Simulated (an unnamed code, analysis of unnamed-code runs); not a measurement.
# Sr_i (6-fold void) (+1) in a 56-atom cell of SrAl2S4 (Cccm), part 2 of 2

How does the lattice of SrAl2S4 (Cccm) respond to Sr_i (6-fold void) at charge +1, and which states lie at the filling edge? The model is a cell of 56 host atoms with 1 Sr put in.

unnamed code; plane-wave PAW DFT, PBEsol; relaxation and single points of a defect supercell at fixed charge in a uniform background.

So far: Starting point; Relaxing the atoms, PBEsol.

**3. Levels and charges at this geometry**

Level of this step: plane-wave PAW DFT, PBEsol; single point of a charged defect supercell on the structure relaxed with PBEsol (unnamed code).

This run also reports how far each state near the gap is spread, and the spin density at the nuclei.

Contents of qp1_M1.point/input.yaml:

```yaml
crystal:
  checkpoint: "../qp1_M1.relax_smeared.run"
  host: checkpoint
total_charge: 1
basis:
  ecutwfc: 420
  xc_grid: 2
hamiltonian:
  xc: pbesol
kpoints:
  mp_grid: { grid: [1, 1, 1] }
magnetization:
  spin_polarized: true
  initial_magnetization: 1
  spin_locking: { lock_magnetization: hard }
scf:
  occupations: { method: fermi_dirac, width: 0.01 }
  max_iter: 80
output:
  forces: true
  eigenvalues: true
  charged_corrections:
    epsilon: [5.15, 4.65, 4.64]
    static_epsilon: [9.32, 8.46, 7.92]
    defect_position: [0.110877, 0.110877, 0.889123]
  eigenstates: { localisation: true }
  populations: true
  efg: {}
  band_densities: [{ bands: [v1, v1] }, { bands: [c1, c1] }]
  write_density: true
  write_potential: true
  volumetric_format: npy
  elf: true
checkpoint:
  read: "../qp1_M1.relax_smeared.run"
  write: "../qp1_M1.point.run"
  compress: false
  write_wavefunctions: false
  write_every: 100000
```

Launch:

```
$ dft run input.yaml --threads 4 --pin off --max-ram 7536MiB --backend cpu --events-out ev --progress --plain --runs-dir out
```

Numbers of over 12 decimals in the logs are rounded to 6 here.

Output:

```text
[...]
crystal.checkpoint: the structure is that of <dir>, a `relax` run, at its step 6: its result, under pbesol at a charge of 1 e; 57 atoms read, 0 with a starting moment; crystal.structure_sha256 for this input is
Sr: output.efg is read without spin–orbit coupling, which moves field gradients at and beside such atoms by some per cent and up to a factor of two; PAW files take it under magnetization.noncollinear and magnetization.spin_orbit
[...]
Crystal: 57 atoms, lattice volume = 1277.713 Å³
Basis set: ecut = 420 eV, 24919 PW (Γ), exchange–correlation on 200×162×160 points (8 copies of the dense FFT grid, shifted against one another)
Bands: 222, of which v1, the nominal top of the filled ones, is band 165 counted from 1 (164 counted from 0)
Symmetry: 1 space group operations
[...]
k-points: 1
[...]
Stability of the state it starts from, as read at its close in the collinear treatment: not read negative (Ritz values of 1 − χ₀K, real part plus size of imaginary part, from 1.1 to 1.4, by its mixing steps under no symmetry); [...]
Starting moments: Σ|m| = 1 μB on 57 of 57 sites; this step starts from the density that it was given
[...]
SCF iter   1: F=—  HF=-68229.414451 eV  |F-HF|=—  |Δ(HF+E_count)|=         —  Δρ=5.25e-7 (↑5.25e-7 ↓5.03e-7)  dr2=2.79e-8  dr2_m=1.36e-10  M=1.000 μB ∫|m|=1.110 μB  β_m=0.30  ethr=2.69e-11  ⟨swp⟩=5.0  Hψ=1115  notcnv=0
[...]
SCF iter   2: F=-68229.414451 eV  HF=-68229.414451 eV  |F-HF|=1.39e-8  |Δ(HF+E_count)|=   5.89e-9  Δρ=3.80e-7 (↑3.80e-7 ↓3.68e-7)  dr2=1.40e-8  dr2_m=6.47e-11  M=1.000 μB ∫|m|=1.110 μB  ethr=8.49e-12  ⟨swp⟩=7.5  Hψ=2196  notcnv=0
SCF 1 converged in 2 iterations: F = -68229.414451 eV  dr2 = 1.40e-8
[...]
SCF converged after 2 iterations
[...]
Magnetization: 1.0000 μB (165.0000 up, 164.0000 down)
Absolute magnetization: 1.1085 μB (∫|ρ↑−ρ↓|, with the PAW one-centre terms)
[...]
Per-site moments (μB) at R_I (Å): [(0.00197369, 1.255927), (0.062756, 1.219128), (0.062789, 1.219261), [... 54 left out ...]
Free energy (F): -68229.414451 eV
[...]
Internal energy: -68229.414451 eV  (E = F + TS)
E sigma→0 (E₀):  -68229.414451 eV
Fermi energy:    8.101288 (↑ 8.216655, ↓ 6.528839) eV
[...]
--- Forces (eV/Å), atoms counted from 1 ---
  atom   1  Sr     0.00035500    -0.00164950    -0.00077965
  atom   2  Sr     0.00512225     0.00080031     0.00057670
  [... 6 atoms left out ...]
  atom   9  Al    -0.00118545    -0.00127308     0.00043668
  [... 17 atoms left out ...]
  atom  27  S     -0.00043896    -0.00085316    -0.00061380
  [... 2 atoms left out ...]
  atom  30  S     -0.00013451     0.00074661    -0.00072684
  [... 3 atoms left out ...]
  atom  34  S      0.00042118     0.00076598     0.00173922
  [... 3 atoms left out ...]
  atom  38  S     -0.00053421    -0.00036978     0.00117571
  [... 3 atoms left out ...]
  atom  42  S      0.00204202     0.00041623    -0.00065913
  [... 1 atom left out ...]
  atom  44  S     -0.00116356     0.00012097    -0.00060653
  atom  45  S     -0.00179458     0.00001828     0.00008626
  atom  46  S      0.00155161    -0.00024612     0.00019944
  [... 10 atoms left out ...]
  atom  57  Sr    -0.00069065     0.00000423    -0.00023414
  max |Σ_I F_I| component: 5.44e-6 eV/Å
--- PAW observables at the nuclei: V_zz in 10²¹ V/m², potentials from the cell's mean, atoms counted from 1 ---
  [... 16 lines on atoms farther from the defect left out ...]
  atom   9  Al V_zz =    -1.195831   η = 0.4144   by run symmetry: allowed
            electrostatic potential = -1226.869824 V   contact ρ = 10041.440340 e/Å³   contact ρ_s (e/Å³): all electrons +0.144514, valence +0.146212
  [... 34 lines on atoms farther from the defect left out ...]
  atom  27  S  V_zz =    -4.729494   η = 0.6448   by run symmetry: allowed
[...]
atom  30  S  V_zz =    -4.729401   η = 0.6454   by run symmetry: allowed
[...]
atom  34  S  V_zz =    -4.730267   η = 0.6440   by run symmetry: allowed
[...]
atom  38  S  V_zz =    -4.730149   η = 0.6441   by run symmetry: allowed
[...]
atom  42  S  V_zz =    -4.817026   η = 0.5576   by run symmetry: allowed
[...]
atom  44  S  V_zz =    -4.815315   η = 0.5572   by run symmetry: allowed
[...]
atom  45  S  V_zz =    -4.816755   η = 0.5574   by run symmetry: allowed
[...]
atom  46  S  V_zz =    -4.817430   η = 0.5575   by run symmetry: allowed
[...]
atom  57  Sr V_zz =    +2.812600   η = 0.5950   by run symmetry: allowed
[...]
F Makov-Payne    = n/a  (the rows are of the electrons' constant alone; dft place-levels tells what screens the charge)
[...]
--- Band table (eV) ---
[...]
--- Löwdin populations: 57 sites ---
  site symbol       q [e]    m [muB]
     0     Sr      8.3125     0.0054
     1     Sr      8.4331     0.1368
  [... 6 atoms left out ...]
     8     Al      2.4942     0.0197
  [... 17 atoms left out ...]
    26      S      6.5884    -0.0011
  [... 2 atoms left out ...]
    29      S      6.5883    -0.0011
  [... 3 atoms left out ...]
    33      S      6.5884    -0.0011
  [... 3 atoms left out ...]
    37      S      6.5885    -0.0011
  [... 3 atoms left out ...]
    41      S      6.5886    -0.0008
  [... 1 atom left out ...]
    43      S      6.5886    -0.0008
    44      S      6.5886    -0.0008
    45      S      6.5886    -0.0008
  [... 10 atoms left out ...]
    56     Sr      8.3910     0.0686
  spilling = 0.013434 (of n_electrons = 329.000000)
--- Band densities, each state counted as filled ---
  window                                       electrons  max residual (eV)  cut levels
  bands: [v1, v1]                    1.000000 + 1.000000             2.4e-5           0
  bands: [c1, c1]                    1.000000 + 1.000000             2.8e-5           0
```

It took 18 s on 4 threads of Arm Neoverse V2, shared host; peak memory 2 GiB.

States next to the filling edge at the first k-point, on the run's own zero (eigenstates.tsv). The participation number counts the atoms that a state is spread over, of 57; bands count from 0.

| spin | band | energy (eV) | occupation | participation | largest share on | share |
| --- | --- | --- | --- | --- | --- | --- |
| down | 158 | 4.479 | 1.00 | 41.4 | S49 | 0.03 |
| down | 159 | 4.558 | 1.00 | 37.2 | S56 | 0.03 |
| down | 160 | 4.623 | 1.00 | 37.0 | S36 | 0.04 |
| down | 161 | 4.662 | 1.00 | 37.6 | S51 | 0.03 |
| down | 162 | 4.679 | 1.00 | 37.6 | S29 | 0.03 |
| down | 163 | 4.691 | 1.00 | 37.5 | S36 | 0.04 |
| down | 164 | 8.364 | 0.00 | 17.5 | Sr57 | 0.13 |
| down | 165 | 8.613 | 0.00 | 37.3 | Sr6 | 0.07 |
| down | 166 | 8.706 | 0.00 | 51.2 | Sr5 | 0.04 |
| down | 167 | 8.886 | 0.00 | 40.0 | Sr8 | 0.06 |
| down | 168 | 8.926 | 0.00 | 46.8 | Al16 | 0.04 |
| up | 159 | 4.555 | 1.00 | 37.2 | S56 | 0.03 |
| up | 160 | 4.620 | 1.00 | 37.0 | S36 | 0.04 |
| up | 161 | 4.659 | 1.00 | 37.6 | S51 | 0.03 |
| up | 162 | 4.677 | 1.00 | 37.6 | S29 | 0.03 |
| up | 163 | 4.688 | 1.00 | 37.5 | S36 | 0.04 |
| up | 164 | 7.839 | 1.00 | 10.3 | Sr57 | 0.18 |
| up | 165 | 8.594 | 0.00 | 37.7 | Sr6 | 0.07 |
| up | 166 | 8.688 | 0.00 | 53.3 | Sr5 | 0.04 |
| up | 167 | 8.834 | 0.00 | 40.3 | Sr8 | 0.06 |
| up | 168 | 8.910 | 0.00 | 46.7 | Al16 | 0.04 |
| up | 169 | 8.938 | 0.00 | 47.5 | Al22 | 0.03 |

Under PBEsol at the zone centre alone, the highest filled state is spin up, spread over 10 of 57 atoms, and the lowest empty one, 0.52 eV above it, is spin down, spread over 17 of 57 atoms.

Valence electrons by atom (Löwdin), nearest atoms first, with the excess over far atoms of the same element, which can also hold differences between inequivalent host sites (the log counts sites from 0):

| atom | distance from the centre (Å) | electrons | excess |
| --- | --- | --- | --- |
| Sr57 | 0.29 | 8.391 | 0.082 |
| S27 | 2.88 | 6.588 | 0.029 |
| S30 | 2.88 | 6.588 | 0.029 |
| S45 | 2.99 | 6.589 | 0.029 |
| S46 | 2.99 | 6.589 | 0.029 |
| S42 | 3.16 | 6.589 | 0.029 |
| S44 | 3.16 | 6.589 | 0.029 |
| S38 | 3.35 | 6.588 | 0.029 |

The largest moments in the atoms' spheres: Sr57 0.09, Sr3 0.06, Sr2 0.06, Al22 0.00, Al18 0.00, Al9 0.00 μB.

Isotropic hyperfine couplings from the contact spin densities (Fermi contact term with core polarisation, no dipolar part), the largest:

| atom | isotope | distance from the centre (Å) | contact spin density (e/Å³) | A (MHz) |
| --- | --- | --- | --- | --- |
| Sr2 | 87Sr | 3.58 | 3.26 | -93.8 |
| Sr3 | 87Sr | 3.57 | 3.25 | -93.6 |
| Sr57 | 87Sr | 0.29 | 2.03 | -58.4 |
| Al22 | 27Al | 3.87 | 0.145 | 25.0 |
| Al18 | 27Al | 3.87 | 0.145 | 25.0 |
| Al9 | 27Al | 3.44 | 0.145 | 25.0 |
| Al16 | 27Al | 3.45 | 0.144 | 24.9 |
| S55 | 33S | 5.02 | 0.259 | 13.2 |
| S50 | 33S | 5.51 | 0.259 | 13.2 |
| S56 | 33S | 5.03 | 0.259 | 13.2 |

Spin density in the ac plane at fractional y = 0.111, through the centre, with atoms of Sr and Al and S within 0.45 Å of it.

Values in units of 1e-2 e/Å³, 13 rows by 16 columns, each cell a mean:
```
 0.1  0.3  0.3  0.1  0.0  0.0  0.0  0.0  0.0  0.0  0.0  0.1  0.3  0.2  0.0  0.1
 0.2  1.0  0.7  0.4  0.1  0.0  0.1  0.2  0.0  0.0  0.0  0.0  0.1  0.2  0.0  0.1
 0.1  0.1  0.0  0.2  0.0  0.0  0.0  0.1  0.0  0.0  0.0  0.0  0.0  0.2  0.2  0.0
 0.0  0.0  0.2  0.4  0.1  0.0  0.0  0.0  0.1  0.0  0.0  0.0  0.0  0.0  0.1  0.2
 0.0  0.0  0.0  0.1  0.1 -0.1  0.0  0.0  0.1  0.0  0.0  0.0  0.0  0.1  0.0  0.1
 0.0  0.0  0.0  0.0  0.0 -0.1  0.0  0.0  0.0  0.0  0.0  0.0  0.0  0.1  0.1  0.0
 0.0  0.0  0.0  0.0  0.0  0.1  0.1  0.0  0.0  0.0  0.1  0.1  0.2  0.1  0.0  0.0
 0.0  0.0  0.0  0.0  0.0  0.0  0.0  0.0  0.0  0.0  0.0  0.1  0.2  0.1  0.0  0.0
 0.0  0.0  0.0  0.1  0.1  0.2  0.0  0.0  0.0  0.0  0.0  0.0  0.0  0.0  0.0  0.0
 0.1  0.0  0.0  0.0  0.1  0.2  0.2  0.0  0.0  0.0  0.0  0.0  0.0  0.0  0.0  0.1
 0.0  0.0  0.0  0.0  0.0  0.0  0.1  0.0  0.0  0.0  0.0  0.1  0.0  0.0  0.0  0.0
 0.0 -0.1  0.0  0.0  0.0  0.0  0.0  0.0  0.0  0.1  0.0  0.1  0.1  0.0  0.0  0.0
 0.1  0.0  0.0  0.0  0.0  0.1  0.0  0.0  0.0  0.0  0.0  0.1  0.2  0.1  0.0  0.0
```
Columns run along a (14.7 Å), rows up along c (11.9 Å). Atoms in or near the plane, at fractional coordinates: Sr at (0.62, 0.37), Sr at (0.63, 0.87), Al at (0.88, 0.38), Al at (0.88, 0.88), Al at (0.37, 0.37), Al at (0.37, 0.87), S at (0.34, 0.07), S at (0.34, 0.58), S at (0.08, 0.17), S at (0.08, 0.67), S at (0.58, 0.17), S at (0.58, 0.67), Sr at (0.12, 0.87).

Electrostatic potential energy in the ac plane at fractional y = 0.111, through the centre, with atoms of Sr and Al and S within 0.45 Å of it. With pseudopotentials it is smooth inside the atoms' cores, unlike the true potential.

Ten even steps from '0' (-47 eV) to '9' (10 eV), each cell a mean:
```
98766789999988788889987667899999876788999
98610158999986667899987300368999866667899
98720003799986676689998500005899976786689
99862000489998677668999840001689997677678
99997421478999876667899986212689999876678
76789877788999998778777899877789999998888
52347999999999999998732469999999999999998
73234899999999999999842336999999999999999
97433689999976689999985323799999876789999
99876789999973236999999755799999974358999
99999999999986323699999999999999986335899
99999999999998744689998899999999988766899
99999999999988888899987667899999876788999
99999999999876667899987301378999866667899
99999999999986776689998400016899976786689
99999999999997677678999740002789997677679
99999999999999866668999986212689999876678
77899999999999988778777898877789999998888
42368999999999999998632479999899999999998
52335899999999999999843336999999999999999
96323699999986679999984324899999987899999
99765789999984336899998756899999986468999
99999999999997322589999999999999997546899
99889999999998753589998889999999988877899
```
Columns run along a (14.7 Å; values clipped at the 3rd and 97th percentile), rows up along c (11.9 Å). Atoms in or near the plane, at fractional coordinates: Sr at (0.62, 0.37), Sr at (0.63, 0.87), Al at (0.88, 0.38), Al at (0.88, 0.88), Al at (0.37, 0.37), Al at (0.37, 0.87), S at (0.34, 0.07), S at (0.34, 0.58), S at (0.08, 0.17), S at (0.08, 0.67), S at (0.58, 0.17), S at (0.58, 0.67), Sr at (0.12, 0.87).

ELF in the ac plane at fractional y = 0.111, through the centre, with atoms of Sr and Al and S within 0.45 Å of it. It is the smooth field of the valence electrons, not physical close to the nuclei.

Ten even steps from '0' (0.00) to '9' (0.90), each cell a mean:
```
02676410000124799987214775200001224799873
02898883001221147875215998861001210136652
01596268501232000233102883487201231000232
31168548830133200034310387469610122100255
87424799950012321268875226999830011211589
99973145530000112479999852356520000012589
97689610001332100258987898300012442100268
87458962025888741025884269841037998631036
79988984116999997302688669983037999996202
26999996103798789841158999984115899899720
01478875101589758984002578874102589889972
10023431000258988997100112331001368999985
20000000000125899986214775200001125899875
10000000001221258764115998851001210147753
00000000001232001332103883587101231000231
21000000000133100144310487469610122100254
86421000000012210378875226999820011112699
99875200000000112589999852367510000012689
97799720024542100268986898300002332000368
86259961026888741026884279840026898620147
89768994115899997411688669973026999985114
37999996103799889951158999984004799999621
01468875101479857995102578863001589999961
00111232000148988997200112321001258999973
```
Columns run along a (14.7 Å), rows up along c (11.9 Å). Atoms in or near the plane, at fractional coordinates: Sr at (0.62, 0.37), Sr at (0.63, 0.87), Al at (0.88, 0.38), Al at (0.88, 0.88), Al at (0.37, 0.37), Al at (0.37, 0.87), S at (0.34, 0.07), S at (0.34, 0.58), S at (0.08, 0.17), S at (0.08, 0.67), S at (0.58, 0.17), S at (0.58, 0.67), Sr at (0.12, 0.87).

From the caveats of place-levels on the PBEsol run of this state at the zone centre alone, each cut to its opening words:

- charge +1 (1 μB): it parts from the run at its places by a charge that spreads by about 3.9 Å along one vector (1.6 Å or more is wide), by its potential at epsilon [5.15, 4.65, [...]
- charge +1 (1 μB): its only k-point is the zone centre, where a defect's energies can be off by tenths of an eV or more
- charge +1 (1 μB): its displacements don't fall off away from the defect: farther atoms stand 0.076 Å off the host's places

**4. Results**

| Property | Result |
| --- | --- |
| charge | +1 |
| total moment | 1.00 μB, locked in the input |
| energy gained in the first finished relaxation of this state as set up | 2.10 eV, from the start as set up |
| largest displacement from the places given at the start | 0.61 Å |
| neighbours of Sr57 | S 3.06, S 3.06, S 3.06, S 3.06, S 3.11, S 3.11, S 3.11, S 3.11 Å |
| correction by place-levels, image charge and alignment (PBEsol) | 0.51 eV |
| highest filled state at the first k-point | spin up, spread over 10 of 57 atoms |
| lowest empty state at the first k-point | 0.52 eV above it, spin down, spread over 17 of 57 atoms |
| largest contact hyperfine coupling | -94 MHz (87Sr, Sr2) |

At charge +1 the cell relaxes by 2.10 eV from its start (a figure that depends in part on that start) in its first finished relaxation; after the last one (PBEsol) atoms stand up to 0.61 Å from the places given at the start; at the first k-point the highest filled state is spread over 10 of 57 atoms and the lowest empty one lies 0.52 eV above it. place-levels (PBEsol) holds charge +1 at 1 μB, and puts (+2/+1) at 2.49 eV above the valence top, with a gap of 3.80 eV. The energy fell by 2.101 eV from the randomly displaced start; against the sites as typed, Sr2 ends farthest off, by 0.61 Å, once the mean shift is taken out. Against a neutral run at the same places, place-levels reads the difference in charge as wide (3.86 Å where it is widest against the cell, wide from 1.60 Å); the carrier so read can be that of either run. What this leaves open: sampling at the zone centre alone can move energies of charged and open-shell states by tenths of an eV or more in cells of this size; PBEsol makes the gap too small and tends to spread out bound carriers.

[Logs are printed without paths, hosts, clocks, repeated set-up lines and the standing remarks that a program may print on its own settings, such as how far it seeks lower states.]

[Hosts, paths, dates, database ids (printed as entryN), source tags and the programs' standing remarks are cut or masked in the printed files.]

[A defect's name tells the site on which it was built; relaxed atoms can leave that site.]

[For some hosts the program warned that the k-mesh of the response run may be too coarse for force constants and the static dielectric constant; such warnings are not shown here.]
